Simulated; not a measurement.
## SiO2 (P3_121): V_Si-H, q = −3

Aim: the structure, spin and electronic states of V_Si-H in SiO2 (P3_121) with charge −3. The model is a cell of 72 host atoms with 1 Si taken out and 1 H put in.

Method: plane-wave PAW DFT, r2SCAN and PBEsol; relaxation and single points of a defect supercell at fixed charge in a uniform background.

### Step 1. The structure

The cell holds 72 atoms: 23 Si, 48 O and 1 H. Its edges and angles: a = 9.842 Å, b = 9.842 Å, c = 10.833 Å, α = 90.0°, β = 90.0°, γ = 120.0°. It derives from SiO2 (space group P3_121). Nearest the centre at fractional (0.266, 0.266, 0.500): H72 at 0.61 Å, O9 at 1.61 Å, O13 at 1.61 Å, O15 at 1.62 Å, O4 at 1.62 Å, Si29 at 3.06 Å, Si37 at 3.06 Å, Si11 at 3.06 Å. The cell carries charge −3.

Structure file:

```xyz
72
Lattice="9.8422 0.0000 0.0000 -4.9211 8.5236 0.0000 0.0000 0.0000 10.8331" Properties=species:S:1:pos:R:3 pbc="T T T"
Si    1.3066    2.2631    0.0000
Si   -1.1539    1.9987    3.6110
Si    2.3079    0.0000    1.8055
O     0.3072    1.7610    4.2497
O     0.7818    3.6474    0.6387
O    -1.0891    3.1152    2.4442
O     1.3715    1.1466    1.1668
O     3.2424    0.6144    2.9723
O     2.7678    2.5008    4.7778
Si   -1.1539    1.9987    9.0276
Si    2.3079    0.0000    7.2220
O     0.3072    1.7610    9.6663
O     0.7818    3.6474    6.0552
O    -1.0891    3.1152    7.8608
O     1.3715    1.1466    6.5833
O     3.2424    0.6144    8.3889
O     2.7678    2.5008   10.1944
Si   -1.1539    6.5249    0.0000
Si   -3.6145    6.2605    3.6110
Si   -0.1527    4.2618    1.8055
O    -2.1533    6.0228    4.2497
O    -1.6787    7.9092    0.6387
O    -3.5496    7.3770    2.4442
O    -1.0891    5.4084    1.1668
O     0.7818    4.8762    2.9723
O     0.3072    6.7626    4.7778
Si   -1.1539    6.5249    5.4165
Si   -3.6145    6.2605    9.0276
Si   -0.1527    4.2618    7.2220
O    -2.1533    6.0228    9.6663
O    -1.6787    7.9092    6.0552
O    -3.5496    7.3770    7.8608
O    -1.0891    5.4084    6.5833
O     0.7818    4.8762    8.3889
O     0.3072    6.7626   10.1944
Si    6.2277    2.2631    0.0000
Si    3.7672    1.9987    3.6110
Si    7.2290    0.0000    1.8055
O     5.2283    1.7610    4.2497
O     5.7029    3.6474    0.6387
O     3.8320    3.1152    2.4442
O     6.2926    1.1466    1.1668
O     8.1635    0.6144    2.9723
O     7.6889    2.5008    4.7778
Si    6.2277    2.2631    5.4165
Si    3.7672    1.9987    9.0276
Si    7.2290    0.0000    7.2220
O     5.2283    1.7610    9.6663
O     5.7029    3.6474    6.0552
O     3.8320    3.1152    7.8608
O     6.2926    1.1466    6.5833
O     8.1635    0.6144    8.3889
O     7.6889    2.5008   10.1944
Si    3.7672    6.5249    0.0000
Si    1.3066    6.2605    3.6110
Si    4.7684    4.2618    1.8055
O     2.7678    6.0228    4.2497
O     3.2424    7.9092    0.6387
O     1.3715    7.3770    2.4442
O     3.8320    5.4084    1.1668
O     5.7029    4.8762    2.9723
O     5.2283    6.7626    4.7778
Si    3.7672    6.5249    5.4165
Si    1.3066    6.2605    9.0276
Si    4.7684    4.2618    7.2220
O     2.7678    6.0228    9.6663
O     3.2424    7.9092    6.0552
O     1.3715    7.3770    7.8608
O     3.8320    5.4084    6.5833
O     5.7029    4.8762    8.3889
O     5.2283    6.7626   10.1944
H     1.8617    2.3532    5.1734
```

The host's dielectric constants go in as inputs: (2.49, 2.49, 2.52) for the electrons alone, (4.64, 4.64, 4.86) with the ions, computed on the host (DFPT, PBEsol, on the r2SCAN cell), and a cell off the functional's own equilibrium shifts the ionic part.

The cell's shortest repeat is 9.8 Å.

### Step 2. Relaxing the atoms, r2SCAN

Each atom starts 0.05 Å or so off its site in a random direction. Forces are taken at one point at (¼, ¼, ¼). The cell holds 3 electrons more than the neutral one, with a uniform background that keeps it neutral on the whole.

Input file qm3.relax/input.yaml:

```yaml
crystal:
  lattice:
    - [4.92110207, 0.0, 0.0]
    - [-2.46055103, 4.2617994, 0.0]
    - [0.0, 0.0, 5.41653476]
  atoms:
    - { symbol: Si, position: [0.53102872, 0.53102872, 0.0] }
    - { symbol: Si, position: [0.0, 0.46897128, 0.66666667] }
    - { symbol: Si, position: [0.46897128, 0.0, 0.33333333] }
    - { symbol: O, position: [0.26903805, 0.413213, 0.78458424] }
    - { symbol: O, position: [0.586787, 0.85582505, 0.11791757] }
    - { symbol: O, position: [0.14417495, 0.73096195, 0.4512509] }
    - { symbol: O, position: [0.413213, 0.26903805, 0.21541576] }
    - { symbol: O, position: [0.73096195, 0.14417495, 0.5487491] }
    - { symbol: O, position: [0.85582505, 0.586787, 0.88208243] }
  supercell: [2, 2, 2]
  defects:
    - { vacancy: 9 }
    - { interstitial: { symbol: H, position: [0.327192, 0.276084, 0.477557] } }
total_charge: -3
basis:
  ecutwfc: 500
  xc_grid: 2
hamiltonian:
  xc: r2scan
  pseudopotentials: { kind: paw, paw: { folder: soft_1 } }
kpoints:
  mp_grid: { grid: [1, 1, 1], shift: [0.25, 0.25, 0.25] }
scf:
  occupations: { method: fixed }
  max_iter: 100
output:
  forces: true
  charged_corrections:
    epsilon: [2.49, 2.49, 2.52]
    static_epsilon: [4.64, 4.64, 4.86]
    defect_position: [0.265514, 0.265514, 0.5]
relax:
  f_tol: 0.02
  max_steps: 80
  random_displacement: { amplitude: 0.05, seed: 6445 }
checkpoint:
  write: "../qm3.relax.run"
  compress: false
  write_wavefunctions: true
  write_every: 100000
```

On the command line:

```bash
dft run input.yaml --threads 4 --pin off --max-ram 15073MiB --backend cpu --events-out ev --progress --plain --runs-dir out
```

Numbers of over 12 decimals in the logs are rounded to 6 here.

Output:

```text
[... repeated set-up lines and file paths are left out, and long positions are rounded to six places ...]
Engine: dft, aarch64-unknown-linux-gnu
Pseudopotentials: kind: paw
Pseudopotential: Si, paw, valence charge 4, recommended cutoff 500 eV (meta_gga), soft_1/Si.paw
Pseudopotential: O, paw, valence charge 6, recommended cutoff 500 eV (meta_gga), soft_1/O.paw
Pseudopotential: H, paw, valence charge 1, recommended cutoff 500 eV (meta_gga), soft_1/H.paw
Functional definition: r2SCAN
  parameter k0 = 0.174
  parameter k1 = 0.065
  parameter a1 = 4.9479
  exchange = r2scan_x(k0 = k0, k1 = k1, a1 = a1)
  correlation = r2scan_c
Crystal: 72 atoms, lattice volume = 908.797 Å³
Basis set: ecut = 500 eV, 23025 PW (Γ), exchange–correlation on 144×144×160 points (8 copies of the dense FFT grid, shifted against one another)
Bands: 264, of which v1, the nominal top of the filled ones, is band 192 counted from 1 (191 counted from 0)
Symmetry: 1 space group operations
k-points: 1
Non-local potential: Si, projectors of the file, l = 0: 2, l = 1: 2, l = 2: 1
Non-local potential: O, projectors of the file, l = 0: 2, l = 1: 2, l = 2: 1
Non-local potential: H, projectors of the file, l = 0: 2, l = 1: 1
PAW form: soft (Blöchl's): semilocal exchange-correlation on the pseudo side does not see the compensation charge
PAW frozen core: Si, regenerated for the run's functional (the file was generated under x = pbe(κ = 0.804, μ = 0.219515), c = pbe(β = 0.066725))
PAW frozen core: O, regenerated for the run's functional (the file was generated under x = pbe(κ = 0.804, μ = 0.219515), c = pbe(β = 0.066725))
PAW one-centre angular grid: Si, 302 points (default); XC on 160 Gauss nodes
PAW one-centre angular grid: O, 302 points (default); XC on 160 Gauss nodes
PAW one-centre angular grid: H, 302 points (default); XC on 160 Gauss nodes
Initial density: superposition of atomic densities (chi_scale 0.1, normalization cell, long waves kept (reshape's long-wave potential 0.25 eV rms))
Initial wavefunctions: pseudopotential atomic-orbital guess
Functional: x = r2scan, c = r2scan; τ floored in thin density (d = 2e-4 eV/Å³)
SCF iter   1: F=—  HF=-42091.622920 eV  |F-HF|=—  |Δ(HF+E_count)|=         —  Δρ=1.18e-1  dr2=1.23e2  dr2_τ=1.51e1  ethr=3.10e-3  ⟨swp⟩=5.0  Hψ=860  notcnv=0  defer=69
preconditioner: auto → Resta (q_TF=auto, 2.363 Å⁻¹)  ε∞=2.6  [insulator: Δε(μ)=6.061 eV  Ē_g=19.023 eV  n_scr=212 (ndim 8)  ℏωp=24.1 eV  f_vac=0.007  ε∞_Penn≈2.6]
SCF iter   2: F=—  HF=-42066.225159 eV  |F-HF|=—  |Δ(HF+E_count)|=    2.54e1  Δρ=4.39e-2  dr2=9.62e0  dr2_τ=2.53e0  ethr=3.10e-3  ⟨swp⟩=3.0  Hψ=616  notcnv=0  defer=68
SCF iter   3: F=—  HF=-42068.509955 eV  |F-HF|=—  |Δ(HF+E_count)|=    2.28e0  Δρ=2.07e-2  dr2=2.54e0  dr2_τ=1.65e-1  ethr=2.51e-3  ⟨swp⟩=2.0  Hψ=285  notcnv=0  defer=69
SCF iter   4: F=—  HF=-42068.925930 eV  |F-HF|=—  |Δ(HF+E_count)|=   4.16e-1  Δρ=6.88e-3  dr2=3.65e-1  dr2_τ=4.14e-2  ethr=6.61e-4  ⟨swp⟩=3.0  Hψ=570  notcnv=0  defer=70
SCF iter   5: F=—  HF=-42068.870408 eV  |F-HF|=—  |Δ(HF+E_count)|=   5.55e-2  Δρ=1.67e-3  dr2=1.87e-2  dr2_τ=2.13e-3  ethr=9.50e-5  ⟨swp⟩=3.0  Hψ=424  notcnv=0  defer=70
SCF iter   6: F=—  HF=-42068.880841 eV  |F-HF|=—  |Δ(HF+E_count)|=   1.04e-2  Δρ=5.58e-4  dr2=2.31e-3  dr2_τ=2.86e-4  ethr=4.87e-6  ⟨swp⟩=3.0  Hψ=347  notcnv=0  defer=70
SCF iter   7: F=—  HF=-42068.881700 eV  |F-HF|=—  |Δ(HF+E_count)|=   8.59e-4  Δρ=1.89e-4  dr2=2.74e-4  dr2_τ=3.64e-5  ethr=6.02e-7  ⟨swp⟩=3.0  Hψ=355  notcnv=0  defer=70
SCF iter   8: F=—  HF=-42068.881763 eV  |F-HF|=—  |Δ(HF+E_count)|=   6.30e-5  Δρ=6.65e-5  dr2=3.33e-5  dr2_τ=4.25e-6  ethr=7.13e-8  ⟨swp⟩=3.0  Hψ=344  notcnv=0  defer=70
SCF iter   9: F=-42068.881775 eV  HF=-42068.881778 eV  |F-HF|=2.25e-6  |Δ(HF+E_count)|=   1.49e-5  Δρ=3.10e-5  dr2=7.00e-6  dr2_τ=9.32e-7  ethr=2.60e-9  ⟨swp⟩=6.0  Hψ=855  notcnv=0
SCF 1 converged in 9 iterations: F = -42068.881775 eV  dr2 = 7.00e-6
  greatest PAW one-centre occupation: 0.878 electrons in one spin orbital (limit 2), on the O atom at site 14 (counted from 0), in its partial waves of l = 0
relax step   1: F+E_penalty+E_count = -42068.88177530 eV  Δ(F+E_penalty+E_count) = +0.000e0 eV  max|allowed force component| = 6.103e0 eV/Å  Δτ_max = 0.0000 Å  (9 SCF iters, dr2 threshold 1.00e-5 eV, accepted)
[... the SCF cycles and remarks between the steps are left out from here to the last step ...]
relax step   2: F+E_penalty+E_count = -42071.97425601 eV  Δ(F+E_penalty+E_count) = -3.092e0 eV  max|allowed force component| = 3.940e0 eV/Å  Δτ_max = 0.1932 Å  (6 SCF iters, dr2 threshold 1.00e-4 eV, accepted)
relax step   3: F+E_penalty+E_count = -42074.16025216 eV  Δ(F+E_penalty+E_count) = -2.186e0 eV  max|allowed force component| = 6.961e-1 eV/Å  Δτ_max = 0.1988 Å  (6 SCF iters, dr2 threshold 1.00e-4 eV, accepted)
relax step   4: F+E_penalty+E_count = -42074.35171433 eV  Δ(F+E_penalty+E_count) = -1.915e-1 eV  max|allowed force component| = 4.691e-1 eV/Å  Δτ_max = 0.1064 Å  (6 SCF iters, dr2 threshold 3.03e-5 eV, accepted)
relax step   5: F+E_penalty+E_count = -42074.49443953 eV  Δ(F+E_penalty+E_count) = -1.427e-1 eV  max|allowed force component| = 2.174e-1 eV/Å  Δτ_max = 0.1115 Å  (7 SCF iters, dr2 threshold 1.38e-5 eV, accepted)
relax step   6: F+E_penalty+E_count = -42074.53305662 eV  Δ(F+E_penalty+E_count) = -3.862e-2 eV  max|allowed force component| = 1.717e-1 eV/Å  Δτ_max = 0.0685 Å  (6 SCF iters, dr2 threshold 1.01e-5 eV, accepted)
relax step   7: F+E_penalty+E_count = -42074.56645115 eV  Δ(F+E_penalty+E_count) = -3.339e-2 eV  max|allowed force component| = 1.615e-1 eV/Å  Δτ_max = 0.0695 Å  (7 SCF iters, dr2 threshold 6.33e-6 eV, accepted)
relax step   8: F+E_penalty+E_count = -42074.53862038 eV  Δ(F+E_penalty+E_count) = +2.783e-2 eV  max|allowed force component| = 3.717e-1 eV/Å  Δτ_max = 0.1919 Å  (7 SCF iters, dr2 threshold 1.63e-5 eV, rejected (line search))
relax step   9: F+E_penalty+E_count = -42074.59610780 eV  Δ(F+E_penalty+E_count) = -2.966e-2 eV  max|allowed force component| = 8.120e-2 eV/Å  Δτ_max = 0.0933 Å  (9 SCF iters, accepted)
relax step  10: F+E_penalty+E_count = -42074.60106828 eV  Δ(F+E_penalty+E_count) = -4.960e-3 eV  max|allowed force component| = 8.197e-2 eV/Å  Δτ_max = 0.0290 Å  (7 SCF iters, dr2 threshold 1.67e-6 eV, accepted)
relax step  11: F+E_penalty+E_count = -42074.60428935 eV  Δ(F+E_penalty+E_count) = -3.221e-3 eV  max|allowed force component| = 4.552e-2 eV/Å  Δτ_max = 0.0338 Å  (7 SCF iters, dr2 threshold 1.70e-6 eV, accepted)
relax step  12: F+E_penalty+E_count = -42074.60709638 eV  Δ(F+E_penalty+E_count) = -2.807e-3 eV  max|allowed force component| = 6.029e-2 eV/Å  Δτ_max = 0.0713 Å  (7 SCF iters, dr2 threshold 6.39e-7 eV, accepted)
relax step  13: F+E_penalty+E_count = -42074.60609035 eV  Δ(F+E_penalty+E_count) = +1.006e-3 eV  max|allowed force component| = 5.074e-1 eV/Å  Δτ_max = 0.1148 Å  (7 SCF iters, dr2 threshold 1.12e-6 eV, rejected (line search))
relax step  14: F+E_penalty+E_count = -42074.60957885 eV  Δ(F+E_penalty+E_count) = -2.482e-3 eV  max|allowed force component| = 2.572e-1 eV/Å  Δτ_max = 0.0569 Å  (8 SCF iters, accepted)
relax step  15: F+E_penalty+E_count = -42074.61145050 eV  Δ(F+E_penalty+E_count) = -1.872e-3 eV  max|allowed force component| = 9.082e-2 eV/Å  Δτ_max = 0.0944 Å  (6 SCF iters, dr2 threshold 6.62e-5 eV, accepted)
relax step  16: F+E_penalty+E_count = -42074.61307074 eV  Δ(F+E_penalty+E_count) = -1.620e-3 eV  max|allowed force component| = 1.608e-2 eV/Å  Δτ_max = 0.0168 Å  (6 SCF iters, dr2 threshold 1.03e-6 eV, accepted)
iter 1 solved again at ethr=1.94e-10 eV; its pass at ethr=3.10e-3 eV (dr2=7.44e-7 eV) is discarded
SCF iter   1: F=—  HF=-42074.613071 eV  |F-HF|=—  |Δ(HF+E_count)|=         —  Δρ=1.12e-5  dr2=7.44e-7  dr2_τ=9.34e-8  ethr=1.94e-10  ⟨swp⟩=1.0  Hψ=601  notcnv=0  defer=68
SCF iter   2: F=—  HF=-42074.613071 eV  |F-HF|=—  |Δ(HF+E_count)|=   2.82e-8  Δρ=4.82e-6  dr2=1.43e-7  dr2_τ=7.32e-9  ethr=1.94e-10  ⟨swp⟩=2.0  Hψ=344  notcnv=0  defer=68
SCF iter   3: F=-42074.613071 eV  HF=-42074.613071 eV  |F-HF|=1.11e-8  |Δ(HF+E_count)|=   4.38e-8  Δρ=1.68e-6  dr2=1.87e-8  dr2_τ=3.59e-9  ethr=2.60e-11  ⟨swp⟩=5.0  Hψ=808  notcnv=0
SCF 17 converged in 3 iterations: F = -42074.613071 eV  dr2 = 1.87e-8
relax step  17: F+E_penalty+E_count = -42074.61307095 eV  Δ(F+E_penalty+E_count) = -2.110e-7 eV  max|allowed force component| = 1.619e-2 eV/Å  Δτ_max = 0.0000 Å  (3 SCF iters, accepted)
NSCF: frozen V_eff on 1 k-points
the band table was solved once a step of the walk had ended and its energy, with any forces and stress, was formed, with the checks that follow a solve (1399 applications of the Hamiltonian). They found nothing against the state; [...]
iter 1 solved again at ethr=4.92e-12 eV; its pass at ethr=3.10e-3 eV (dr2=1.89e-8 eV) is discarded
SCF iter   1: F=—  HF=-42074.613071 eV  |F-HF|=—  |Δ(HF+E_count)|=         —  Δρ=1.68e-6  dr2=1.87e-8  dr2_τ=3.58e-9  ethr=4.92e-12  ⟨swp⟩=1.0  Hψ=734  notcnv=0
SCF iter   2: F=-42074.613071 eV  HF=-42074.613071 eV  |F-HF|=4.37e-11  |Δ(HF+E_count)|=   2.60e-9  Δρ=4.84e-7  dr2=2.17e-9  dr2_τ=5.15e-10  ethr=4.87e-12  ⟨swp⟩=4.0  Hψ=755  notcnv=0
SCF 18 converged in 2 iterations: F = -42074.613071 eV  dr2 = 2.17e-9
NSCF: frozen V_eff on 1 k-points
the band table was solved once a step of the walk had ended and its energy, with any forces and stress, was formed, with the checks that follow a solve (923 applications of the Hamiltonian). They found nothing against the state; [...]
SCF converged after 2 iterations
Free energy (F): -42074.613071 eV
Harris-Foulkes:  -42074.613071 eV  (|F-HF|=4.37e-11)
Internal energy: -42074.613071 eV  (E = F + TS)
E sigma→0 (E₀):  -42074.613071 eV
Fermi energy:    4.316356 eV
--- Per-component energies (eV) ---
  E_band       = -1967.611580
  E_kinetic    = 9393.574714
  E_local      = -23465.662655  (includes V_loc(G=0)·N_el)
  E_nonlocal   = 2978.339235
  E_hartree    = 8611.159792
  E_xc         = -4700.485288
  E_vxc        = -6217.294472  (∫ρ·V_xc dr)
  E_paw        = -19886.498772  (= ΣΔE_a)
  E_vpaw       = -2268.728573  (= ΣTr[D̂ρ^β])
  E_aug_tail   = 0.013502  (compensation charges beyond the density's cutoff)
  E_vtau       = 389.827735  (kinetic-family band-sum trace: ∫τ·v_τ [+ j·A + Jᵃ·Aᵃ] dr)
  E_ewald      = -15001.762462
  E_core_change = -3.291135  (= ΣΔE_core)
  E_smearing   = -0.000000  (= −TS)
  E_closure    = -0.000000  (closes the sum)
  E_deformation_potential = -34.823560  (in the stress; not in F)
  Σ components = -42074.613071   (vs F -42074.613071, Δ=0.00e0)
--- Forces (eV/Å), atoms counted from 1 ---
  atom   1  Si     0.00602247    -0.00800322     0.00254576
  atom   2  Si     0.00600220    -0.00149006     0.00317853
  [... 1 atom left out ...]
  atom   4  O      0.00158643    -0.00044910    -0.00040911
  [... 4 atoms left out ...]
  atom   9  O     -0.01246936     0.00180176     0.00865464
  [... 1 atom left out ...]
  atom  11  Si     0.00014802     0.00771262    -0.01527279
  [... 1 atom left out ...]
  atom  13  O     -0.00362283    -0.00016678     0.00163204
  [... 1 atom left out ...]
  atom  15  O      0.00052916     0.00066007     0.00293680
  [... 13 atoms left out ...]
  atom  29  Si     0.01269483    -0.01465324     0.00008032
  [... 7 atoms left out ...]
  atom  37  Si    -0.01405366    -0.00591960    -0.00812357
  [... 6 atoms left out ...]
  atom  44  O     -0.00083626     0.00086081    -0.00321989
  [... 27 atoms left out ...]
  atom  72  H      0.01623399     0.00307272    -0.00591966
  max |Σ_I F_I| component: 1.32e-3 eV/Å
--- Charged-cell corrections in eV (Makov–Payne, q = -3.000 e, ε = [4.640, 4.640, 4.860]) ---
  F (periodic)     = -42074.613071  (uncorrected; the corrections below are reported, never added to it)
  E_corr1          = +4.031771  (monopole, q²α_M/2ε̄L, of the cell on which ε is isotropic)
  F Makov-Payne    = -42070.581300  (F + E_corr1; no measured alignment; for a localised charge, not one spread in a band: unchecked)
  no potential alignment in this run, which stands beside a crystal: run the host's input off dft write-host-input, and read the two finished runs by dft place-levels (neither reads a slab, a wire or a sheet, whose cell leaves a vacuum)
--- Band table (eV) ---
  k-point 0: bands = ["-18.7316", "-18.5443", "-18.4854", "-18.4497", [... 256 left out ...] "14.6641", "14.7497", "14.8222", "14.8647"]
--- Relaxed structure (17 steps of the walk, 15 accepted, 0 SCFs on fresh bases) ---
  F+E_penalty+E_count = -42074.61307095 eV   max|allowed force component| = 1.619e-2 eV/Å
  atoms:
    - { symbol: Si, position: [0.266462, 0.266334, -0.001765] }
    - { symbol: Si, position: [0.014979, 0.222249, 0.328805] }
    [... 1 atom left out ...]
    - { symbol: O, position: [0.151715, 0.191476, 0.348851] }
    [... 4 atoms left out ...]
    - { symbol: O, position: [0.466366, 0.318209, 0.459090] }
    [... 1 atom left out ...]
    - { symbol: Si, position: [0.221327, 0.011322, 0.669198] }
    [... 1 atom left out ...]
    - { symbol: O, position: [0.328023, 0.475935, 0.538140] }
    [... 1 atom left out ...]
    - { symbol: O, position: [0.188040, 0.145858, 0.648113] }
    [... 13 atoms left out ...]
    - { symbol: Si, position: [0.249748, 0.506988, 0.649647] }
    [... 7 atoms left out ...]
    - { symbol: Si, position: [0.503182, 0.244334, 0.343648] }
    [... 6 atoms left out ...]
    - { symbol: O, position: [0.937840, 0.280845, 0.439665] }
    [... 27 atoms left out ...]
    - { symbol: H, position: [0.386155, 0.349234, 0.479998] }
```

Run time: 3.9 min. Hardware: 4 threads of Arm Neoverse V2, shared host; peak memory 2.1 GiB; 15 min of CPU time.

The steps of the relaxation:

```csv
step,energy less that of the first step (eV),largest force component (eV/Å)
1,0.0000,6.1031
2,-3.0925,3.9397
3,-5.2785,0.6961
4,-5.4699,0.4691
5,-5.6127,0.2174
6,-5.6513,0.1717
7,-5.6847,0.1615
8,-5.6568,0.3717
9,-5.7143,0.0812
10,-5.7193,0.0820
11,-5.7225,0.0455
12,-5.7253,0.0603
13,-5.7243,0.5074
14,-5.7278,0.2572
15,-5.7297,0.0908
16,-5.7313,0.0161
17,-5.7313,0.0162
```

Relaxation steps 8, 13 were tried and not accepted.

The atoms that moved most (Å, from the sites as typed, ahead of the random displacement, the mean shift of all atoms taken out):

```csv
atom,dx,dy,dz,length
H72,0.214,0.625,0.033,0.661
O4,0.238,-0.128,-0.464,0.537
O15,-0.245,0.098,0.444,0.516
O13,0.098,0.411,-0.219,0.476
O9,0.250,0.213,0.202,0.386
Si2,0.202,-0.103,-0.043,0.230
Si29,0.110,0.061,-0.178,0.218
Si11,-0.191,0.098,0.034,0.217
```

The largest force component ends at 0.0162 eV/Å, within the tolerance of 0.02 eV/Å. The energy fell by 5.73 eV, counted from the randomly displaced start.

The atoms nearest to the centre after the run:

```csv
atom,distance (Å)
H72,1.076
O9,1.830
O13,1.888
O15,1.909
O4,1.911
Si2,2.941
Si29,2.944
Si11,2.953
Si37,2.979
```

Neighbours of the added atoms: H72: O9 1.00, O13 1.73, Si37 2.40 Å.

[end of part 1 of 2]

[Logs are printed without paths, hosts, clocks, repeated set-up lines and the standing remarks that a program may print on its own settings, such as how far it seeks lower states.]

[Hosts, paths, dates, database ids (printed as entryN), source tags and the programs' standing remarks are cut or masked in the printed files.]

[A defect's name tells the site on which it was built; relaxed atoms can leave that site.]

[For some hosts the program warned that the k-mesh of the response run may be too coarse for force constants and the static dielectric constant; such warnings are not shown here.]
